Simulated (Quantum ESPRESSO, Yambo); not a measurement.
# PbS (Galena): G0W0 with Yambo, start to end, part 2 of 3

Aim: the G0W0 gap of PbS (Galena) on PBE, step by step.

Quantum ESPRESSO 7.5 and Yambo 5.3.0; PBE and many-body steps on it, plane waves. Known limits of the many-body steps: not at the basis limit; model gap, bands may invert with spin-orbit coupling; no spin-orbit coupling; coarse k mesh.

So far. Step 2 (Ground state): The gap is direct, at (0.000, 0.000, -0.500). Step 3 (Bands along the symmetry lines): The gap is 0.368 eV, as in the run before at this level.

The database entry behind the starting cell differs from later determinations by our own check (about 0.1 % short), so it need not match the best structure at ambient conditions.

## (4) Empty states on the mesh, 4×4×4 mesh, 629 bands

Level of this step: DFT, PBE, plane waves, norm-conserving pseudopotentials (Quantum ESPRESSO).

The sums over transitions need many empty states on a uniform mesh; this step solves for them.

The input, pw.in:

```
&control
  calculation = 'nscf'
  prefix = 'x'
  outdir = 'o'
  pseudo_dir = 'pseudo'
/
&system
  ibrav = 0
  nat = 2
  ntyp = 2
  ecutwfc = 76.0
  nbnd = 629
  force_symmorphic = .true.
/
&electrons
  conv_thr = 1e-9
  electron_maxstep = 80
  diago_full_acc = .true.
  diago_thr_init = 5e-6
/
ATOMIC_SPECIES
  Pb 207.2 Pb.upf
  S 32.06 S.upf
CELL_PARAMETERS angstrom
  0.0000000000 2.9657500000 2.9657500000
  2.9657500000 0.0000000000 2.9657500000
  2.9657500000 2.9657500000 0.0000000000
ATOMIC_POSITIONS crystal
  Pb 0.0000000000 0.0000000000 0.0000000000
  S 0.5000000000 0.5000000000 0.5000000000
K_POINTS automatic
  4 4 4 0 0 0
```

Run with:

```sh
> OMP_NUM_THREADS=1 mpirun -n 4 pw.x -nk 4 -in pw.in > pw.out
```

Output:

```text
[banner, memory and clock lines left out]
Program PWSCF v.7.5 starts

     Atomic positions and unit cell read from directory:
     o/x.save/

     Message from routine setup:
     using ibrav=0 with symmetry is DISCOURAGED, use correct ibrav instead

     G-vector sticks info

     bravais-lattice index     =            0
     lattice parameter (alat)  =       7.9259  a.u.
     unit-cell volume          =     352.0710 (a.u.)^3
     number of atoms/cell      =            2
     number of atomic types    =            2
     number of electrons       =        28.00
     number of Kohn-Sham states=          629
     kinetic-energy cutoff     =      76.0000  Ry
     charge density cutoff     =     304.0000  Ry
     Exchange-correlation= PBE
                           (   1   4   3   4   0   0   0)

     celldm(1)=   7.925897  celldm(2)=   0.000000  celldm(3)=   0.000000
     celldm(4)=   0.000000  celldm(5)=   0.000000  celldm(6)=   0.000000

     crystal axes: (cart. coord. in units of alat)
               a(1) = (   0.000000   0.707107   0.707107 )
               a(2) = (   0.707107   0.000000   0.707107 )
               a(3) = (   0.707107   0.707107   0.000000 )

     reciprocal axes: (cart. coord. in units 2 pi/alat)
               b(1) = ( -0.707107  0.707107  0.707107 )
               b(2) = (  0.707107 -0.707107  0.707107 )
               b(3) = (  0.707107  0.707107 -0.707107 )
     Pseudo is Norm-conserving + core correction, Zval = 22.0
     Generated using ONCVPSP code by D. R. Hamann
     Using radial grid of 1692 points,  7 beta functions with:
     Pseudo is Norm-conserving + core correction, Zval =  6.0
     Generated using ONCVPSP code by D. R. Hamann
     Using radial grid of 1146 points,  6 beta functions with:
     Pb               22.00   207.20000     Pb( 1.00)
     S                 6.00    32.06000     S ( 1.00)

     48 Sym. Ops., with inversion, found

   Cartesian axes

     site n.     atom                  positions (alat units)
         1        Pb     tau(   1) = (   0.0000000   0.0000000   0.0000000  )
         2        S      tau(   2) = (   0.7071068   0.7071068   0.7071068  )

     number of k points=     8
                       cart. coord. in units 2pi/alat
        k(    1) = (   0.0000000   0.0000000   0.0000000), wk =   0.0312500
        k(    2) = (   0.1767767   0.1767767  -0.1767767), wk =   0.2500000
        k(    3) = (  -0.3535534  -0.3535534   0.3535534), wk =   0.1250000
[...]
k(    7) = (  -0.7071068   0.0000000   0.0000000), wk =   0.0937500
        k(    8) = (  -0.7071068   0.3535534   0.0000000), wk =   0.1875000

     Dense  grid:    31283 G-vectors     FFT dimensions: (  45,  45,  45)

     The potential is recalculated from file :
     o/x.save/charge-density

     Starting wfcs are   17 randomized atomic wfcs +  612 random wfcs

     Band Structure Calculation

     End of band structure calculation

          k = 0.0000 0.0000 0.0000 (  3839 PWs)   bands (ev):

  -129.8090 -71.4991 -71.4991 -71.4991  -6.9201  -6.9201  -6.9201  -6.9040
    -6.9040  -3.6873   3.8699   7.7371   7.7371   7.7371  15.1248  15.1248
    15.1248  16.6175  16.6175  16.6175  18.5810  18.9696  18.9696  19.2063
[...]
[... 67 further rows ...]
[...]
299.2615 300.1648 302.0714 302.5406 302.5406

          k = 0.1768 0.1768-0.1768 (  3927 PWs)   bands (ev):

[...]
[... 67 further rows ...]
[...]
297.0039 297.1874 298.0113 298.5051 298.5112

          k =-0.3536-0.3536 0.3536 (  3906 PWs)   bands (ev):

[...]
63.0714  63.0714  63.9241  65.5833  66.5053  66.5053  67.3584  67.9806
     [... 67 further rows ...]
   292.6337 292.6337 292.6819 292.6819 293.1140 293.2097 293.2097 293.7943
   293.7943 294.2646 295.0124 295.0124 295.2783

          k = 0.3536 0.0000 0.0000 (  3928 PWs)   bands (ev):

     [... further k-points ...]

     highest occupied, lowest unoccupied level (ev):     9.9081   10.2763

     XML data file, pseudopotentials, collected wavefunctions
```

It took 92 s on 4 MPI ranks of Intel Xeon Platinum 8259CL at 2.50GHz (Skylake/Cascade Lake), shared host; peak memory 1.3 GiB; 6.1 min of CPU time.

Numbers from this step:

| Property | Result |
| --- | --- |
| gap | 0.3682 eV |
| k of the valence top | 0, 0, -0.5 |
| k of the conduction bottom | 0, 0, -0.5 |
| least direct gap | 0.3682 eV |
| k points computed | 8 |
| lowest point of the top converged band, above the valence top | 285.1049 eV |

On this mesh the gap is 0.368 eV.

## (5) Conversion and set-up

This step: Yambo 5.3.0; conversion and set-up on PBE, plane waves, norm-conserving pseudopotentials.

The states are converted to the many-body program's format and the q mesh is built.

Run with:

```sh
> (cd o/x.save; p2y > p2y.log; mv SAVE ../..); yambo > setup.log
```

Output:

```text
 Yambo, version 5.3.0

 [02] CORE Variables Setup
 =========================

  [02.01] Unit cells
  ==================

  Cell kind             :  FCC
  Atoms in the cell     :  Pb  S
  number of Pb atoms    :  1
  number of S  atoms    :  1

  List of atomic masses
  Mass of Pb    :  207.2000
  Mass of S     :  32.06000

  List of atomic coordinates    : [cc]
  Pb1       :  0.000000  0.000000  0.000000  order 1
  S1       :  5.604455  5.604455  5.604455  order 2

  Alat factors          :  5.604455  5.604455  5.604455 [a.u.]
  Direct lattice volume :  352.0710 [a.u.]
  Direct lattice vectors:  A[ 1 ]  A[ 2 ]  A[ 3 ]
   A[ 1 ]:  0.000000  1.000000  1.000000  [iru]
   0.000000  5.604455  5.604455  [cc]
   A[ 2 ]:  1.000000  0.000000  1.000000  [iru]
   5.604455  0.000000  5.604455  [cc]
   A[ 3 ]:  1.000000  1.000000  0.000000  [iru]
   5.604455  5.604455  0.000000  [cc]

  Recip. lattice volume :  0.704546 [a.u.]
  Recip. lattice vectors:  B[ 1 ]  B[ 2 ]  B[ 3 ]
   B[ 1 ]: -0.500000  0.500000  0.500000  [iku]
  -0.560553  0.560553  0.560553  [cc]
   B[ 2 ]:  0.500000 -0.500000  0.500000  [iku]
   0.560553 -0.560553  0.560553  [cc]
   B[ 3 ]:  0.500000  0.500000 -0.500000  [iku]
   0.560553  0.560553 -0.560553  [cc]

  [02.02] Symmetries
  ==================

  Inversion symmetry    : yes
  Spatial inversion     : yes
  Inversion index       :  25
  K-space Time-reversal : no
  Magnetic symmetries   : no
  Group table correct   : yes
  Symmetries units      :  [cc]

   [S  1]:   1.0000     -0.34069E-16 -0.34069E-16 -0.34069E-16   1.0000      0.34069E-16  0.34069E-16  0.34069E-16   1.0000
   [S  2]:  -1.0000      0.34069E-16 -0.34069E-16  0.34069E-16  -1.0000      0.34069E-16 -0.34069E-16 -0.34069E-16   1.0000
   [S  3]:  -1.0000     -0.34069E-16  0.34069E-16  0.34069E-16   1.0000     -0.34069E-16 -0.34069E-16  0.34069E-16  -1.0000
[...]
[... 36 further rows ...]
   [S 47]: -0.34069E-16   1.0000      0.34069E-16  0.34069E-16 -0.34069E-16  -1.0000       1.0000      0.34069E-16 -0.34069E-16
   [S 48]: -0.34069E-16  -1.0000     -0.34069E-16  0.34069E-16  0.34069E-16   1.0000       1.0000     -0.34069E-16  0.34069E-16

  [02.03] Reciprocal space
  ========================

  nG shells         :   324
  nG charge         :  31283
  nG WFs            :   4861
  nC WFs            :   3972
  G-vecs. in first 32 shells:  [ Number ]
     1    9   15   27   51   59   65   89  113
    137   169   181   229   259   283   307   331   339
    387   411   459   531   537   561   609   645   701
    725   749   821   869   893
  ...
  Shell energy in first 32 shells:  [ mHa ]
    0.00000      471.329      628.439      1256.88      1728.21      1885.32      2513.75      2985.08      3142.19
    3770.63      4241.96      5027.51      5498.84      5655.95      6284.39      6755.72      6912.83      7541.26
[...]
BZ  K-points                                      :   64

  K/Q-points units:
  rlu = crystal or reduced units; cc = cartesian coordinates; iku = interal k-units

  K [1]          [rlu]:  0.000000  0.000000  0.000000
         WF components:   3839
  K [2]          [rlu]:  0.43103E-17  0.43103E-17  0.25000
         WF components:   3927
  K [3]          [rlu]: -0.86205E-17 -0.86205E-17 -0.50000
         WF components:   3906
  K [4]          [rlu]: -0.82859E-17  0.25000      0.25000
         WF components:   3928
  K [5]          [rlu]: -0.99326E-17  0.25000     -0.50000
         WF components:   3940
  [... 2 further k-points ...]
  K [8]          [rlu]:  0.250000 -0.500000 -0.250000
         WF components:   3972

  [02.05] Energies & Occupations
  ==============================

  [X] === General ===
  [X] Electronic Temperature                        :  0.000000  0.000000 [eV K]
  [X] Bosonic    Temperature                        :  0.000000  0.000000 [eV K]
  [X] Finite Temperature mode                       : no
  [X] El. density                                   :  0.53669E+24 [cm-3]
  [X] Fermi Level                                   :  9.908065 [eV]

  [X] === Gaps and Widths ===
  [X] Conduction Band Min                           :  0.368214 [eV]
  [X] Valence Band Max                              :  0.000000 [eV]
  [X] Filled Bands                                  :  14
  [X] Empty Bands                                   :    15   629
  [X] Direct Gap                                    :  0.368214 [eV]
  [X] Direct Gap localized at k                     :  3
  [X] Indirect Gap                                  :  0.368214 [eV]
  [X] Indirect Gap between kpts                     :  3  3
  [X] Last valence band width                       :  3.438853 [eV]
  [X] 1st conduction band width                     :  4.848504 [eV]

  E @ K [1]:  [eV]
  -139.7170  -81.4072  -81.4072  -81.4072  -16.8281  -16.8281  -16.8281  -16.8121
  -16.81207 -13.59532  -6.03815  -2.17100  -2.17100  -2.17100   5.21672   5.21672
   5.216717  6.709459  6.709459  6.709459  8.672974  9.061527  9.061527  9.298259
[...]
occ @ K [1]
[...]
E @ K [2]:  [eV]
[...]
occ @ K [2]
[...]
E @ K [3]:  [eV]
[...]
occ @ K [3]
[...]
E @ K [4]:  [eV]
[...]
occ @ K [4]
[...]
E @ K [5]:  [eV]
[...]
occ @ K [5]
[...]
[... 2 further k-points ...]
  E @ K [8]:  [eV]
[...]
occ @ K [8]
[...]
0.000000  0.000000  0.000000  0.000000  0.000000  0.000000  0.000000  0.000000
   0.000000  0.000000  0.000000  0.000000  0.000000  0.000000  0.000000  0.000000

 [03] Transferred momenta grid and indexing
 ==========================================

 IBZ Q-points                                      :   8
 BZ  Q-points                                      :   64

 K/Q-points units:
 rlu = crystal or reduced units; cc = cartesian coordinates; iku = interal k-units

 Q [1]          [rlu]:  0.000000  0.000000  0.000000
 Q [2]          [rlu]:  0.43103E-17  0.43103E-17  0.25000
 Q [3]          [rlu]: -0.86205E-17 -0.86205E-17 -0.50000
[...]
Q [7]          [rlu]:  0.66086E-16 -0.50000     -0.50000
 Q [8]          [rlu]:  0.250000 -0.500000 -0.250000

  [03.01] X indexes
  =================

   [03.01.01] Sigma indexes
   ========================

 [06] Game Over & Game summary
```

(Continued in part 3 of 3.)

[Paths, hosts, dates, memory and timing lines, banners, echoed tables and standing remarks are left out of the program output.]

[Logs are printed without paths, hosts, clocks, repeated set-up lines and the standing remarks that a program may print on its own settings, such as how far it seeks lower states.]

[Runs of the session that timed out or met a known fault of the program may be left out.]

[Hosts, paths, dates, database ids (printed as entryN), source tags and the programs' standing remarks are cut or masked in the printed files.]
